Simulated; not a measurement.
# Meshes and cutoff for the phonons of KI (Pm-3m), part 2 of 4

Wanted: convergence of the phonons of KI (Pm-3m) against cost.

DFT LDA, scalar-relativistic, plane waves, PAW; PAW set soft_1.

So far, highest frequency on the path or at a solved wavevector (cm⁻¹): step 3 (phonons on a q mesh) 138; step 4 (q mesh 2×2×2) 138. The relaxed cell has a = 4.121 Å (conventional setting).

## (5) Another q mesh, k-mesh 9×9×9, q mesh 3×3×3

The q mesh is changed to 3×3×3, to see how far the force constants must reach; the k mesh is 9×9×9, against 8×8×8 in the base run, so that the q mesh divides it.

Input file input.yaml:

```yaml
crystal:
  lattice:
    - [4.1212982308, 0.0, 0.0]
    - [0.0, 4.1212982308, 0.0]
    - [0.0, 0.0, 4.1212982308]
  atoms:
    - { symbol: K, position: [0.0, 0.0, 0.0] }
    - { symbol: I, position: [0.5, 0.5, 0.5] }
kpoints:
  mp_grid: { grid: [9, 9, 9] }
hamiltonian:
  xc: lda
  pseudopotentials: { kind: paw, paw: { folder: soft_1 }, xc_functional: pbe }
scf:
  occupations: { method: fixed }
output:
  eigenvalues: true
phonons:
  method: dfpt
  qmesh: [3, 3, 3]
  temperatures: { t_max: 1000, t_step: 50 }
  qpath:
    path:
      - [[0.0, 0.0, 0.0], [0.0, 0.5, 0.0], [0.5, 0.5, 0.0], [0.0, 0.0, 0.0], [0.5, 0.5, 0.5], [0.0, 0.5, 0.0]]
      - [[0.5, 0.5, 0.5], [0.5, 0.5, 0.0]]
    npoints: 10
  non_analytic_term:
    high_frequency_dielectric_tensor: [[3.5745, 0.0, 0.0], [0.0, 3.5745, 0.0], [0.0, 0.0, 3.5745]]
    born_effective_charges:
      - { species: K, tensor: [[1.2233, 0.0, 0.0], [0.0, 1.2233, 0.0], [0.0, 0.0, 1.2233]] }
      - { species: I, tensor: [[-1.2233, 0.0, 0.0], [0.0, -1.2233, 0.0], [0.0, 0.0, -1.2233]] }
    source: "zone-centre run at this cell"
```

Command:

```console
$ dft run input.yaml --threads 4 --pin off --max-ram 10240MiB --backend cpu --events-out ev --progress --plain --runs-dir out
```

Numbers of over 12 decimals in the logs are rounded to 6 here.

Log:

```text
[...]
Crystal: 2 atoms, lattice volume = 70.001 Å³
Basis set: ecut = 420 eV, 1357 PW (Γ), exchange–correlation on 60×60×60 points (8 copies of the dense FFT grid, shifted against one another)
Bands: 17, of which v1, the nominal top of the filled ones, is band 13 counted from 1 (12 counted from 0)
Symmetry: 48 space group operations
k-points: 35 of 729
[...]
k-point 34: bands = [... 9 lower, -6.0304, 2.8424, 2.8424, 2.8680, 10.2314, 10.4065, 10.4065, 13.8365]
[...]
ASR residual: 3.860e-5 → 0.000e0 eV/Å²; symmetrization residual: 2.112e-6 eV/Å²
  ASR residual per site (eV/Å²): 1.50e-5 3.86e-5
  Γ frequencies (cm⁻¹): 0.00 0.00 0.00 88.12 88.12 88.12
--- Phonons (arbitrary-q DFPT): 4 irreducible q on the 3×3×3 mesh ---
[...]
interpolated dispersion: 63 rows × 6 modes
[...]
[key lines of the parts left out:]
SCF converged after 9 iterations
Free energy (F): -8855.113150 eV
Fermi energy:    4.867646 eV
```

The job ended after 44 s (4 threads of Intel Xeon Platinum 8488C (Sapphire Rapids), shared host; peak memory 1.3 GiB).

The mean frequency is 75.6 cm⁻¹, -0.1 cm⁻¹ against the base run, whose k mesh differs too.

## (6) Another q mesh, k-mesh 12×12×12, q mesh 6×6×6

The q mesh is changed to 6×6×6, to see how far the force constants must reach; the k mesh is 12×12×12, against 8×8×8 in the base run, so that the q mesh divides it.

Changes to input.yaml since step 5:

```diff
@@ -9,3 +9,3 @@
 kpoints:
-  mp_grid: { grid: [9, 9, 9] }
+  mp_grid: { grid: [12, 12, 12] }
 hamiltonian:
@@ -19,3 +19,3 @@
   method: dfpt
-  qmesh: [3, 3, 3]
+  qmesh: [6, 6, 6]
   temperatures: { t_max: 1000, t_step: 50 }
```

Log:

```text
[...]
Crystal: 2 atoms, lattice volume = 70.001 Å³
Basis set: ecut = 420 eV, 1357 PW (Γ), exchange–correlation on 60×60×60 points (8 copies of the dense FFT grid, shifted against one another)
Bands: 17, of which v1, the nominal top of the filled ones, is band 13 counted from 1 (12 counted from 0)
Symmetry: 48 space group operations
k-points: 84 of 1728
[...]
k-point 83: bands = [... 9 lower, -6.0076, 2.8035, 2.8035, 2.8035, 10.3878, 10.3878, 10.3878, 13.9785]
[...]
ASR residual: 2.030e-5 → 0.000e0 eV/Å²; symmetrization residual: 4.251e-6 eV/Å²
  ASR residual per site (eV/Å²): 1.75e-6 2.03e-5
  Γ frequencies (cm⁻¹): 0.00 0.00 0.00 88.13 88.13 88.13
--- Phonons (arbitrary-q DFPT): 20 irreducible q on the 6×6×6 mesh ---
[...]
interpolated dispersion: 63 rows × 6 modes
[...]
[key lines of the parts left out:]
SCF converged after 9 iterations
Free energy (F): -8855.113167 eV
Fermi energy:    4.893591 eV
```

Elapsed: 13 min, on 4 threads; peak memory 4.3 GiB.

Frequencies (cm⁻¹) solved at each irreducible wavevector; negative means imaginary. Frequencies by wavevector, by row:

| q in reciprocal lattice units | star | mode 1 | mode 2 | mode 3 | mode 4 | mode 5 | mode 6 |
| --- | --- | --- | --- | --- | --- | --- | --- |
| 0 0 0 | 1 | 0 | 0 | 0 | 88.1 | 88.1 | 88.1 |
| 0 0 0.1667 | 6 | 16.4 | 16.4 | 42.1 | 85.2 | 85.2 | 134.2 |
| 0 0 0.3333 | 6 | 30.9 | 30.9 | 71.5 | 78 | 78 | 136.5 |
| 0 0 -0.5 | 3 | 37.9 | 37.9 | 73.1 | 73.1 | 81.9 | 137.5 |
| 0 0.1667 0.1667 | 12 | 21.6 | 37.2 | 49.6 | 82.5 | 93.7 | 123.2 |
| 0 0.1667 0.3333 | 24 | 30.9 | 47 | 70.2 | 76.3 | 89.6 | 123.6 |
| 0 0.1667 -0.5 | 12 | 35.9 | 52.7 | 72.2 | 72.3 | 88.8 | 126.3 |
| 0 0.3333 0.3333 | 12 | 31 | 59.1 | 72.6 | 73 | 103.7 | 107.7 |
| 0 0.3333 -0.5 | 12 | 31.1 | 65.2 | 68.2 | 70.6 | 102.3 | 111.7 |
| 0 -0.5 -0.5 | 3 | 28.1 | 65.7 | 65.7 | 69.7 | 108.4 | 108.4 |
| 0.1667 0.1667 0.1667 | 8 | 40.2 | 40.2 | 54 | 91.1 | 91.1 | 114 |
| 0.1667 0.1667 0.3333 | 24 | 46.8 | 48.1 | 69.2 | 84.9 | 89.4 | 114.8 |
| 0.1667 0.1667 -0.5 | 12 | 50.8 | 51.9 | 69.2 | 81 | 89.4 | 118.8 |
| 0.1667 0.3333 0.3333 | 24 | 48.2 | 60.8 | 70.4 | 82.9 | 101.9 | 104 |
| 0.1667 0.3333 -0.5 | 24 | 48.3 | 65.1 | 68 | 80.9 | 100.7 | 109 |
| 0.1667 -0.5 -0.5 | 6 | 46.6 | 67.2 | 67.2 | 79.5 | 106.9 | 106.9 |
| 0.3333 0.3333 0.3333 | 8 | 64.3 | 64.3 | 67.3 | 97.8 | 97.8 | 100 |
| 0.3333 0.3333 -0.5 | 12 | 64.3 | 66.2 | 69.5 | 95.6 | 98.7 | 105.1 |
| 0.3333 -0.5 -0.5 | 6 | 65.3 | 70.2 | 70.2 | 95.5 | 103.9 | 103.9 |
| -0.5 -0.5 -0.5 | 1 | 71.6 | 71.6 | 71.6 | 102.4 | 102.4 | 102.4 |

The mean frequency is 75.7 cm⁻¹, +0.0 cm⁻¹ against the base run, whose k mesh differs too.

## (7) Side by side

Times are for 4 threads of Intel Xeon Platinum 8488C (Sapphire Rapids), shared host. The runs compared:

| no. | q mesh | k-mesh | mean frequency (cm⁻¹) | zero-point energy per atom (meV) | lowest frequency on the path (cm⁻¹) | time | memory (GiB) |
| --- | --- | --- | --- | --- | --- | --- | --- |
| 1 | 2×2×2 | 8×8×8 | 75.4 | 14.03 | 0 | 21 s | 0.70 |
| 2 | 3×3×3 | 9×9×9 | 75.6 | 14.07 | 0 | 44 s | 1.3 |
| 3 | 6×6×6 | 12×12×12 | 75.7 | 14.09 | 0 | 13 min | 4.3 |

The runs together. The phonon density of states by wavenumber; read off at these points; values in 1/cm⁻¹/cell:

| wavenumber (cm⁻¹) | 2×2×2, 8×8×8 | 3×3×3, 9×9×9 | 6×6×6, 12×12×12 |
| --- | --- | --- | --- |
| 1.0 | 2.0e-5 | 1.0e-5 | 1.0e-5 |
| 5.0 | 3.0e-4 | 2.7e-4 | 2.6e-4 |
| 9.0 | 0.00124 | 0.0011 | 9.7e-4 |
| 13.0 | 0.00297 | 0.00237 | 0.00234 |
| 15.0 | 0.00436 | 0.00347 | 0.00352 |
| 19.0 | 0.00783 | 0.00672 | 0.00628 |
| 23.0 | 0.0122 | 0.0108 | 0.00982 |
| 27.0 | 0.0195 | 0.0170 | 0.0154 |
| 31.0 | 0.0527 | 0.0428 | 0.0400 |
| 35.0 | 0.0616 | 0.0596 | 0.0534 |
| 37.0 | 0.0639 | 0.0611 | 0.0554 |
| 41.0 | 0.0489 | 0.0480 | 0.0442 |
| 45.0 | 0.0457 | 0.0446 | 0.0425 |
| 49.0 | 0.0460 | 0.0432 | 0.0438 |
| 53.0 | 0.0454 | 0.0445 | 0.0451 |
| 57.0 | 0.0482 | 0.0451 | 0.0526 |
| 59.0 | 0.0491 | 0.0509 | 0.0542 |
| 63.0 | 0.0569 | 0.0523 | 0.0667 |
| 67.0 | 0.0990 | 0.0695 | 0.0892 |
| 69.0 | 0.180 | 0.109 | 0.232 |
| 71.0 | 0.126 | 0.248 | 0.156 |
| 75.0 | 0.0745 | 0.0747 | 0.0587 |
| 79.0 | 0.0561 | 0.0576 | 0.0566 |
| 81.0 | 0.0601 | 0.0606 | 0.0596 |
| 85.0 | 0.0614 | 0.0669 | 0.0657 |
| 89.0 | 0.0568 | 0.0628 | 0.0636 |
| 93.0 | 0.0515 | 0.0612 | 0.0622 |
| 97.0 | 0.0564 | 0.067 | 0.0574 |
| 101.0 | 0.0648 | 0.0696 | 0.0612 |
| 103.0 | 0.0671 | 0.0987 | 0.0838 |
| 105.0 | 0.0718 | 0.0684 | 0.0794 |
| 107.0 | 0.0653 | 0.0447 | 0.0771 |
| 111.0 | 0.0435 | 0.0309 | 0.0396 |
| 115.0 | 0.0325 | 0.0269 | 0.0277 |
| 119.0 | 0.0283 | 0.0248 | 0.0228 |
| 123.0 | 0.0263 | 0.0234 | 0.0202 |
| 125.0 | 0.0254 | 0.0232 | 0.0194 |
| 129.0 | 0.0243 | 0.0224 | 0.0181 |
| 133.0 | 0.0191 | 0.0166 | 0.0138 |
| 137.0 | 0.00331 | 0.00382 | 0.00195 |

The runs together, line C_V. Table of C_V by temperature; values in J/mol-atom/K:

| temperature (K) | 2×2×2, 8×8×8 | 3×3×3, 9×9×9 | 6×6×6, 12×12×12 |
| --- | --- | --- | --- |
| 0 | 0 | 0 | 0 |
| 50 | 16.9 | 16.9 | 16.9 |
| 100 | 22.4 | 22.4 | 22.4 |
| 150 | 23.8 | 23.8 | 23.8 |
| 200 | 24.3 | 24.3 | 24.3 |
| 250 | 24.5 | 24.5 | 24.5 |
| 300 | 24.6 | 24.6 | 24.6 |
| 350 | 24.7 | 24.7 | 24.7 |
| 400 | 24.8 | 24.8 | 24.8 |
| 450 | 24.8 | 24.8 | 24.8 |
| 500 | 24.8 | 24.8 | 24.8 |
| 550 | 24.8 | 24.8 | 24.9 |
| 600 | 24.9 | 24.9 | 24.9 |
| 650 | 24.9 | 24.9 | 24.9 |
| 700 | 24.9 | 24.9 | 24.9 |
| 750 | 24.9 | 24.9 | 24.9 |
| 800 | 24.9 | 24.9 | 24.9 |
| 850 | 24.9 | 24.9 | 24.9 |
| 900 | 24.9 | 24.9 | 24.9 |
| 950 | 24.9 | 24.9 | 24.9 |
| 1000 | 24.9 | 24.9 | 24.9 |

## (8) Another k mesh, k-mesh 2×2×2, q mesh 2×2×2

The k mesh is changed to 2×2×2 on a small fixed q mesh, to find the coarsest that serves.

input.yaml, the sections that differ from step 6:

```yaml
kpoints:
  mp_grid: { grid: [2, 2, 2] }
phonons:
  method: dfpt
  dielectric: true
  rigid_motions: translations
  qmesh: [2, 2, 2]
  temperatures: { t_max: 1000, t_step: 50 }
  qpath:
    path:
      - [[0.0, 0.0, 0.0], [0.0, 0.5, 0.0], [0.5, 0.5, 0.0], [0.0, 0.0, 0.0], [0.5, 0.5, 0.5], [0.0, 0.5, 0.0]]
      - [[0.5, 0.5, 0.5], [0.5, 0.5, 0.0]]
    npoints: 10
# crystal, hamiltonian, scf, output: as in step 6
```

Log:

```text
[...]
Crystal: 2 atoms, lattice volume = 70.001 Å³
Basis set: ecut = 420 eV, 1357 PW (Γ), exchange–correlation on 60×60×60 points (8 copies of the dense FFT grid, shifted against one another)
Bands: 17, of which v1, the nominal top of the filled ones, is band 13 counted from 1 (12 counted from 0)
Symmetry: 48 space group operations
k-points: 6 of 8 (irreducible under 8 space group operations)
[...]
SCF iter   1: F=—  HF=-8855.528692 eV  |F-HF|=—  |Δ(HF+E_count)|=         —  Δρ=4.26e-2  dr2=2.27e0  ethr=3.10e-3  ⟨swp⟩=4.0  Hψ=448  notcnv=0  defer=10
[...]
SCF iter   9: F=-8854.537893 eV  HF=-8854.537893 eV  |F-HF|=0.00e0  |Δ(HF+E_count)|=  3.86e-10  Δρ=1.31e-7  dr2=1.87e-11  ethr=1.00e-12  ⟨swp⟩=11.0  Hψ=688  notcnv=0
SCF 1 converged in 9 iterations: F = -8854.537893 eV  dr2 = 1.87e-11
[...]
DFPT response loops at Γ: preconditioner auto → none (the input reference at scf.mixing.eps_inf says where Resta's filter doesn't serve); β = 0.50; Broyden in place of MSR1
── the response to a field inside a basis, on 8×8×8 k-points: an SCF that follows is theirs, and a resumed run solves both again ──
Bands: 14, of which v1, the nominal top of the filled ones, is band 13 counted from 1 (12 counted from 0)
k-points: 20 of 512
[...]
Eigensolver: Dense (20 Hₖ)
SCF iter   1: F=—  HF=-8855.125491 eV  |F-HF|=—  |Δ(HF+E_count)|=         —  Δρ=5.37e-3  dr2=4.82e-2  ethr=1.00e-1
[...]
SCF iter   5: F=-8855.110350 eV  HF=-8855.110350 eV  |F-HF|=1.13e-7  |Δ(HF+E_count)|=   6.57e-6  Δρ=1.10e-5  dr2=9.53e-8  ethr=4.97e-8
SCF 1 converged in 5 iterations: F = -8855.110350 eV  dr2 = 9.53e-8
[...]
WARN: field response: ε∞ stands inside a basis, on 8×8×8 points; the force constants stand on the 2×2×2 k-mesh, whose period is 7.48 times the interband length at k = (0.0000, 0.0000, 0.0000), direct gap 3.619 eV, under 14: take them and everything formed from them as unconverged, and compare with a denser kpoints.mp_grid
[...]
SCF converged after 9 iterations
Free energy (F): -8854.537893 eV
[...]
Internal energy: -8854.537893 eV  (E = F + TS)
E sigma→0 (E₀):  -8854.537893 eV
Fermi energy:    5.097862 eV
[...]
--- Band table (eV; the first three rows and the last of 6) ---
  k-point 0: bands = [... 9 lower, -6.4896, 4.6410, 4.6410, 4.6410, 8.2601, 9.1924, 9.1924, 13.2067]
  k-point 1: bands = [... 9 lower, -5.9875, 2.1942, 4.6922, 4.6922, 10.5053, 10.6431, 11.8425, 12.3308]
  k-point 2: bands = [... 9 lower, -6.0000, 2.9728, 2.9728, 5.0979, 8.4317, 10.4503, 11.4649, 11.4649]
  k-point 5: bands = [... 9 lower, -5.7484, 2.9580, 2.9580, 2.9580, 10.4133, 10.4133, 10.4133, 13.9662]
--- Phonons (Γ-DFPT): 2 representative perturbations + reference, on 6 of 8 k-points (Σ response iterations 12) ---
  k mesh reduced under 8 symmetry operations, with k and −k counted as one. Each operation leaves every solved perturbation unchanged. A smaller set is not considered because the run solves the response to a homogeneous field
  ASR residual: 8.625e-6 → 0.000e0 eV/Å²; symmetrization residual: 3.045e-5 eV/Å²
  ASR residual per site (eV/Å²): 8.63e-6 3.67e-6
  Γ frequencies (cm⁻¹): 0.00 0.00 0.00 65.30 65.30 65.30
  ε∞ (high-frequency dielectric tensor):
        3.574868    -0.000000     0.000000
       -0.000000     3.574868     0.000000
        0.000000     0.000000     3.574868
  ε⁰ (static dielectric tensor: ions relaxed, cell fixed):
       11.836390    -0.000000     0.000000
       -0.000000    11.836390     0.000000
        0.000000     0.000000    11.836390
  ε⁰ − ε∞ (ionic part):
        8.261522     0.000000     0.000000
        0.000000     8.261522     0.000000
        0.000000     0.000000     8.261522
  softest optical mode at Γ: 65.30 cm⁻¹; the repairs (sum rule, projections) moved no ω² at Γ by more than (1.15 cm⁻¹)²
  Born effective charges Z* (e; rows j = field, columns β = displacement):
    site 0:
         1.22387   -0.00000    0.00000
         0.00000    1.22387    0.00000
         0.00000    0.00000    1.22387
    site 1:
        -1.22387    0.00000    0.00000
        -0.00000   -1.22387   -0.00000
         0.00000    0.00000   -1.22387
  Z* charge neutrality: 2.889e-3 e pre-enforcement
  solved inside a basis spanned on kpoints, on 8×8×8 k-points, its susceptibility summed on 10×10×10: ε∞ is read to err by 1.1e-2, Z* by 2.0e-2 e (field_mesh: kpoints solves on kpoints); Z* is corrected for what the basis lacks
  optical modes at Γ without the LO–TO term, one row a degenerate level:
      ω (cm⁻¹)  modes    IR ((D/Å)²/amu)
         65.30      3             3.4684
  optical modes at Γ + LO–TO along q̂ = [1.0000, 0.0000, 0.0000]:
      ω (cm⁻¹)  modes    IR ((D/Å)²/amu)
         65.30      2             2.3123
        118.82      1             1.1561
  optical modes at Γ + LO–TO along q̂ = [0.0000, 1.0000, 0.0000]:
      ω (cm⁻¹)  modes    IR ((D/Å)²/amu)
         65.30      2             2.3123
        118.82      1             1.1561
  optical modes at Γ + LO–TO along q̂ = [0.0000, 0.0000, 1.0000]:
      ω (cm⁻¹)  modes    IR ((D/Å)²/amu)
         65.30      2             2.3123
        118.82      1             1.1561
--- Phonons (arbitrary-q DFPT): 4 irreducible q on the 2×2×2 mesh ---
[...]
interpolated dispersion: 63 rows × 6 modes
[...]
zero-point energy: 0.020575 eV/cell   skipped modes (ω ≤ 0): 209, of them read as no rigid motion or as one in doubt: 206 (1.265e0 modes/cell left out, lowest -74.22 cm⁻¹)   left out of the sums: 2.11e-1 of the cell's modes: C_V's classical limit lies that fraction below 3 k_B per atom; for a crystal, a wire or a layer, F and S can be off by more, and a phonons.interpolated_qmesh denser along its periods is the remedy for the sampling
```

Run time: 6.9 s. Hardware: 4 threads; peak memory 0.58 GiB.

The run finished; it serves as a test, and its numbers are not taken as the result.

## (9) Another k mesh, k-mesh 4×4×4, q mesh 2×2×2

The k mesh is changed to 4×4×4 on a small fixed q mesh, to find the coarsest that serves.

Changes to input.yaml since step 8:

```diff
@@ -9,3 +9,3 @@
 kpoints:
-  mp_grid: { grid: [2, 2, 2] }
+  mp_grid: { grid: [4, 4, 4] }
 hamiltonian:
```

Log:

```text
[...]
Crystal: 2 atoms, lattice volume = 70.001 Å³
Basis set: ecut = 420 eV, 1357 PW (Γ), exchange–correlation on 60×60×60 points (8 copies of the dense FFT grid, shifted against one another)
Bands: 17, of which v1, the nominal top of the filled ones, is band 13 counted from 1 (12 counted from 0)
Symmetry: 48 space group operations
k-points: 18 of 64 (irreducible under 8 space group operations, time reversal used)
[...]
SCF iter   1: F=—  HF=-8856.346079 eV  |F-HF|=—  |Δ(HF+E_count)|=         —  Δρ=4.60e-2  dr2=2.94e0  ethr=3.10e-3  ⟨swp⟩=4.2  Hψ=1391  notcnv=0  defer=26
[...]
SCF iter   9: F=-8855.097607 eV  HF=-8855.097607 eV  |F-HF|=3.64e-12  |Δ(HF+E_count)|=  1.89e-10  Δρ=9.87e-8  dr2=5.26e-12  ethr=1.00e-12  ⟨swp⟩=12.3  Hψ=2311  notcnv=0
SCF 1 converged in 9 iterations: F = -8855.097607 eV  dr2 = 5.26e-12
[...]
Bands: 14, of which v1, the nominal top of the filled ones, is band 13 counted from 1 (12 counted from 0)
k-points: 20 of 512
[...]
Eigensolver: Dense (20 Hₖ)
SCF iter   1: F=—  HF=-8855.106960 eV  |F-HF|=—  |Δ(HF+E_count)|=         —  Δρ=3.37e-4  dr2=1.55e-4  ethr=1.00e-1
[...]
SCF iter   4: F=-8855.106916 eV  HF=-8855.106916 eV  |F-HF|=2.15e-8  |Δ(HF+E_count)|=   1.51e-7  Δρ=8.19e-6  dr2=4.26e-8  ethr=2.50e-9
SCF 1 converged in 4 iterations: F = -8855.106916 eV  dr2 = 4.26e-8
[...]
SCF converged after 9 iterations
Free energy (F): -8855.097607 eV
[...]
Internal energy: -8855.097607 eV  (E = F + TS)
E sigma→0 (E₀):  -8855.097607 eV
Fermi energy:    4.904789 eV
[...]
--- Band table (eV; the first three rows and the last of 18) ---
  k-point 0: bands = [... 9 lower, -6.7137, 4.4638, 4.4638, 4.4638, 8.2182, 9.1795, 9.1795, 13.2519]
  k-point 1: bands = [... 9 lower, -6.4345, 3.0308, 4.4904, 4.4904, 9.2918, 9.6573, 10.9246, 13.1267]
  k-point 2: bands = [... 9 lower, -6.1853, 2.0704, 4.5157, 4.5157, 10.4535, 10.6752, 11.7637, 12.2797]
  k-point 17: bands = [... 9 lower, -5.9934, 2.8120, 2.8120, 2.8120, 10.3891, 10.3891, 10.3891, 13.9778]
[...]
ASR residual: 4.151e-5 → 0.000e0 eV/Å²; symmetrization residual: 4.310e-6 eV/Å²
  ASR residual per site (eV/Å²): 2.20e-5 4.15e-5
  Γ frequencies (cm⁻¹): 0.00 0.00 0.00 87.35 87.35 87.35
  ε∞ (high-frequency dielectric tensor):
        3.573956    -0.000000     0.000000
       -0.000000     3.573956     0.000000
        0.000000     0.000000     3.573956
  ε⁰ (static dielectric tensor: ions relaxed, cell fixed):
        8.182166    -0.000000     0.000000
       -0.000000     8.182166    -0.000000
        0.000000    -0.000000     8.182166
  ε⁰ − ε∞ (ionic part):
        4.608210     0.000000     0.000000
        0.000000     4.608210    -0.000000
        0.000000    -0.000000     4.608210
[...]
Born effective charges Z* (e; rows j = field, columns β = displacement):
    site 0:
         1.22277    0.00000    0.00000
         0.00000    1.22277    0.00000
         0.00000    0.00000    1.22277
    site 1:
        -1.22277   -0.00000    0.00000
        -0.00000   -1.22277   -0.00000
        -0.00000    0.00000   -1.22277
  Z* charge neutrality: 6.370e-4 e pre-enforcement
[...]
optical modes at Γ without the LO–TO term, one row a degenerate level:
      ω (cm⁻¹)  modes    IR ((D/Å)²/amu)
         87.35      3             3.4622
  optical modes at Γ + LO–TO along q̂ = [1.0000, 0.0000, 0.0000]:
      ω (cm⁻¹)  modes    IR ((D/Å)²/amu)
         87.35      2             2.3081
        132.17      1             1.1541
  optical modes at Γ + LO–TO along q̂ = [0.0000, 1.0000, 0.0000]:
      ω (cm⁻¹)  modes    IR ((D/Å)²/amu)
         87.35      2             2.3081
        132.17      1             1.1541
  optical modes at Γ + LO–TO along q̂ = [0.0000, 0.0000, 1.0000]:
      ω (cm⁻¹)  modes    IR ((D/Å)²/amu)
         87.35      2             2.3081
        132.17      1             1.1541
--- Phonons (arbitrary-q DFPT): 4 irreducible q on the 2×2×2 mesh ---
[...]
interpolated dispersion: 63 rows × 6 modes
[...]
```

Elapsed: 10 s, on 4 threads; peak memory 0.54 GiB; 35 s of CPU time.

The run finished; it serves as a test, and its numbers are not taken as the result.

## (10) Another k mesh, k-mesh 6×6×6, q mesh 2×2×2

The k mesh is changed to 6×6×6 on a small fixed q mesh, to find the coarsest that serves.

Changes to input.yaml since step 9:

```diff
@@ -9,3 +9,3 @@
 kpoints:
-  mp_grid: { grid: [4, 4, 4] }
+  mp_grid: { grid: [6, 6, 6] }
 hamiltonian:
```

Log:

```text
[...]
Crystal: 2 atoms, lattice volume = 70.001 Å³
Basis set: ecut = 420 eV, 1357 PW (Γ), exchange–correlation on 60×60×60 points (8 copies of the dense FFT grid, shifted against one another)
Bands: 17, of which v1, the nominal top of the filled ones, is band 13 counted from 1 (12 counted from 0)
Symmetry: 48 space group operations
k-points: 40 of 216 (irreducible under 8 space group operations, time reversal used)
[...]
optical modes at Γ + LO–TO along q̂ = [0.0000, 1.0000, 0.0000]:
      ω (cm⁻¹)  modes    IR ((D/Å)²/amu)
         88.06      2             2.3101
        132.67      1             1.1550
  optical modes at Γ + LO–TO along q̂ = [0.0000, 0.0000, 1.0000]:
      ω (cm⁻¹)  modes    IR ((D/Å)²/amu)
         88.06      2             2.3101
        132.67      1             1.1550
--- Phonons (arbitrary-q DFPT): 4 irreducible q on the 2×2×2 mesh ---
[...]
interpolated dispersion: 63 rows × 6 modes
[...]
[key lines of the parts left out:]
SCF converged after 9 iterations
Free energy (F): -8855.112363 eV
Fermi energy:    4.894504 eV
```

Elapsed: 16 s, on 4 threads; peak memory 0.58 GiB; 56 s of CPU time.

The highest optical mode at the zone centre (no LO-TO term) is 88.1 cm⁻¹, -0.1 cm⁻¹ against the base run.

The log warns of the k mesh: “the force constants stand on the 6×6×6 k-mesh, whose period is 12.49 times the interband length at k = (0.0000, 0.0000, 0.0000), direct gap 3.762 eV, under 14: take them and everything formed from them as unconverged”.

(Part 2 of 4 ends here.)

[Logs are printed without paths, hosts, clocks, repeated set-up lines and the standing remarks that a program may print on its own settings, such as how far it seeks lower states.]

[Hosts, paths, dates, database ids (printed as entryN), source tags and the programs' standing remarks are cut or masked in the printed files.]
